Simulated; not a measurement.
# A Hubbard U under G0W0: GaCuSe2 (I-42d), part 2 of 2

How do the start's gap and the G0W0 gap of GaCuSe2 (I-42d) follow the U on Ga d?

G0W0 on a series of starts, plane waves, PAW. Known limits of the many-body steps: not at the basis limit; mesh may overstate the screening; d shell near the gap, gap tends to lie low; no spin-orbit coupling; coarse k mesh.

So far. Step 2 (Start PBE): The gap on the mesh goes from 0.23 eV to 0.69 eV, a correction of +0.46 eV. Between the two edge states, bare exchange in place of the xc potential would open the gap by 8.64 eV, and correlation takes back 8.18 eV. Step 3 (Start PBE+U(Ga-d,2)): Against the run with 4×4×4 mesh, 726 empty bands, screening to 150 eV, PAW set soft_1 files on PBE, the gap moves by +0.003 eV.

In doubt: one-shot GW on d or f shells is unsure, so the values of those runs are not to be relied on.

## Step 4: Start PBE+U(Ga-d,8)

Level of this step: G0W0 on PBE+U, plane waves, PAW; PAW set soft_1.

input.yaml reads:

```yaml
crystal:
  lattice:
    - [-2.80955, 2.80955, 5.513]
    - [2.80955, -2.80955, 5.513]
    - [2.80955, 2.80955, -5.513]
  atoms:
    - { symbol: Ga, position: [0.5, 0.5, 0.0] }
    - { symbol: Ga, position: [0.25, 0.75, 0.5] }
    - { symbol: Cu, position: [0.0, 0.0, 0.0] }
    - { symbol: Cu, position: [0.75, 0.25, 0.5] }
    - { symbol: Se, position: [0.375, 0.37562, 0.50062] }
    - { symbol: Se, position: [0.62438, 0.125, 0.99938] }
    - { symbol: Se, position: [0.875, 0.87438, 0.49938] }
    - { symbol: Se, position: [0.12562, 0.625, 0.00062] }
kpoints:
  mp_grid: { grid: [4, 4, 4] }
hamiltonian:
  xc: pbe
  hubbard:
    projectors: ortho-atomic
    sites: [{ species: Ga, l: d, u_eff: 8.0 }]
  pseudopotentials: { kind: paw, paw: { folder: soft_1 } }
scf:
  occupations: { method: fixed }
gw:
  n_empty_bands: 726
  ecut_chi: 150.0
  qp_bands: [v2, c2]
  qp_kpoints: band_edges
  screening: { model: contour_deformation }
```

Command:

```
> dft run input.yaml --threads 2 --pin off --max-ram 73728MiB --backend cuda --events-out ev --progress --plain --runs-dir out --devices 1 --max-vram 13GiB
```

Numbers of over 12 decimals in the logs are rounded to 6 here.

Output:

```text
GPUs: using 1 of 1 available (devices: 1).
[...]
GPU FFT provider: cuFFT
GPU libraries: cuBLAS 13.8.2, cuFFT 12.4.0, cuSOLVER 12.3.4
Crystal: 8 atoms, lattice volume = 174.069 Å³
Basis set: ecut = 420 eV, 3451 PW (Γ)
Bands: 77, of which v1, the nominal top of the filled ones, is band 64 counted from 1 (63 counted from 0)
Symmetry: 8 space group operations
[...]
k-points: 13 of 64 (time reversal used)
[...]
1    66     10.7685   -11.7213    -3.5799   -15.4024  0.7130    10.8707    10.8696  root
[...]
12    63      7.6304   -35.1940     6.2375   -28.6309  0.6335     7.2862     7.3049  root
    12    64      7.6304   -35.1940     6.2375   -28.6309  0.6335     7.2862     7.3049  root
    12    65     10.4185   -13.6216    -3.1732   -16.9149  0.7098    10.5402    10.5386  root
    12    66     10.4185   -13.6216    -3.1732   -16.9149  0.7098    10.5402    10.5386  root
[key lines of the parts left out:]
SCF converged after 11 iterations
Free energy (F): -42696.457162 eV
Fermi energy:    8.535545 eV
```

Run time: 1.8 min. Hardware: 1 × NVIDIA H100 80GB HBM3 (shared by 6 runs) with 2 threads of AMD EPYC 7R13 (Zen 3), shared host; peak memory 3.4 GiB; 2.2 min of CPU time.

Numbers from this step:

* bands summed: 790
* RPA ε∞ on this mesh (eigenvalues): 42.99, 42.99, 123.3
* plane waves in the screening matrix: 727
* G0W0 gap on the mesh: 0.7045 eV
* k of the valence top: 0, 0, 0
* k of the conduction bottom: 0, 0, 0
* starting gap on the mesh: 0.2399 eV
* least direct G0W0 gap on the computed points: 0.7045 eV

Against the run with 4×4×4 mesh, 726 empty bands, screening to 150 eV, PAW set soft_1 files on PBE+U(Ga-d,2), the gap moves by +0.008 eV.

## Step 5: Start PBE+U(Ga-d,10)

input.yaml, as its differences from that of step 4:

```diff
@@ -20,3 +20,3 @@
     projectors: ortho-atomic
-    sites: [{ species: Ga, l: d, u_eff: 8.0 }]
+    sites: [{ species: Ga, l: d, u_eff: 10.0 }]
   pseudopotentials: { kind: paw, paw: { folder: soft_1 } }
```

Output:

```text
GPUs: using 1 of 1 available (devices: 1).
[...]
GPU FFT provider: cuFFT
GPU libraries: cuBLAS 13.8.2, cuFFT 12.4.0, cuSOLVER 12.3.4
Crystal: 8 atoms, lattice volume = 174.069 Å³
Basis set: ecut = 420 eV, 3451 PW (Γ)
Bands: 77, of which v1, the nominal top of the filled ones, is band 64 counted from 1 (63 counted from 0)
Symmetry: 8 space group operations
[...]
k-points: 13 of 64 (time reversal used)
[...]
1    66     10.7690   -11.7158    -3.5793   -15.3972  0.7130    10.8722    10.8710  root
[...]
12    63      7.6305   -35.1958     6.2380   -28.6322  0.6336     7.2861     7.3048  root
    12    64      7.6305   -35.1958     6.2380   -28.6322  0.6336     7.2861     7.3048  root
    12    65     10.4189   -13.6143    -3.1732   -16.9089  0.7097    10.5420    10.5403  root
    12    66     10.4189   -13.6143    -3.1732   -16.9089  0.7097    10.5420    10.5403  root
[key lines of the parts left out:]
SCF converged after 12 iterations
Free energy (F): -42696.448936 eV
Fermi energy:    8.534704 eV
```

The job ended after 68 s (1 × NVIDIA H100 80GB HBM3 (shared by 6 runs) with 2 threads; peak memory 3.4 GiB).

This step gave:

```yaml
bands_summed: 790
rpa_eps_infinity_on_this_mesh_eigenvalues: 42.51, 42.51, 121.1
plane_waves_in_the_screening_matrix: 727
g0w0_gap_on_the_mesh: 0.7068 eV
k_of_the_valence_top: 0, 0, 0
k_of_the_conduction_bottom: 0, 0, 0
starting_gap_on_the_mesh: 0.2414 eV
least_direct_g0w0_gap_on_the_computed_points: 0.7068 eV
```

Against the run with 4×4×4 mesh, 726 empty bands, screening to 150 eV, PAW set soft_1 files on PBE+U(Ga-d,8), the gap moves by +0.002 eV.

## Step 6: The series

All with 4×4×4 mesh, 726 empty bands, screening to 150 eV, PAW set soft_1 files. Times are wall times on 1 × NVIDIA H100 80GB HBM3 (shared by 6 runs) with 2 threads of AMD EPYC 7R13 (Zen 3), shared host, good to a factor of about two.

```csv
U on Ga d (eV),starting gap (eV),G0W0 gap (eV),shift (eV),mean RPA ε∞,time
0,0.23,0.69,+0.46,75.82,2.2 min
2,0.23,0.70,+0.46,73.98,3 min
8,0.24,0.70,+0.46,69.76,1.8 min
10,0.24,0.71,+0.47,68.72,68 s
```

## Step 7: Results

```
PBE            : start 0.23 eV, G0W0 0.69 eV
PBE+U(Ga-d,2)  : start 0.23 eV, G0W0 0.70 eV
PBE+U(Ga-d,8)  : start 0.24 eV, G0W0 0.70 eV
PBE+U(Ga-d,10) : start 0.24 eV, G0W0 0.71 eV
known limits   : not at the basis limit; mesh may overstate the screening; d shell near the gap, gap tends to lie low; no spin-orbit coupling; coarse k mesh
```

What this shows: From 0 to 10 eV the starting gap changes by +0.01 eV and the G0W0 gap by +0.01 eV, while the mean ε∞ goes from 75.82 to 68.72. The correction stays positive over the whole series, so no start here reproduces itself. Against experiment, by G0W0@PBE: the gap of 0.69 eV lies −1.01 eV from the measured 1.7 eV (transport, 2018); the gap of 0.69 eV lies −1.03 eV from the measured 1.72 eV (transport, 2018). The fundamental gap at the top of the series is 0.71 eV. These are gaps on a coarse mesh. The calculation has static nuclei and no excitons; a measured gap holds zero-point and thermal motion, which mostly lowers it. Bands and cutoff are finite, so the gap is not at the basis limit. The miss can reach some tenths of an eV and take either sign; the mesh is an error of its own. The 4×4×4 mesh is coarse for this cell (its supercell is 27 Å along the shortest edge). The RPA ε∞ on it, from the PBE start, is 45.69 and 136.09; such meshes misread the long-range screening, most where the gap is narrow. The RPA ε∞ on this mesh reaches over 25; with a narrow direct gap a coarse mesh can overstate it, and the correction is then too small. A d shell, filled or nearly so, lies near the gap. One-shot GW converges very slowly in bands there, not always from below, and on a semilocal start the gap tends to come out low; starts rich in exact exchange can overshoot instead. The many-body steps are scalar-relativistic: spin-orbit coupling is not in them.

[Paths, hosts, dates, memory and timing lines, banners, echoed tables and standing remarks are left out of the program output.]

[Logs are printed without paths, hosts, clocks, repeated set-up lines and the standing remarks that a program may print on its own settings, such as how far it seeks lower states.]

[Runs of the session that timed out or met a known fault of the program may be left out.]

[Cells called generated may have been cut or substituted from an entry of the Crystallography Open Database or the Materials Project.]

[Hosts, paths, dates, database ids (printed as entryN), source tags and the programs' standing remarks are cut or masked in the printed files.]
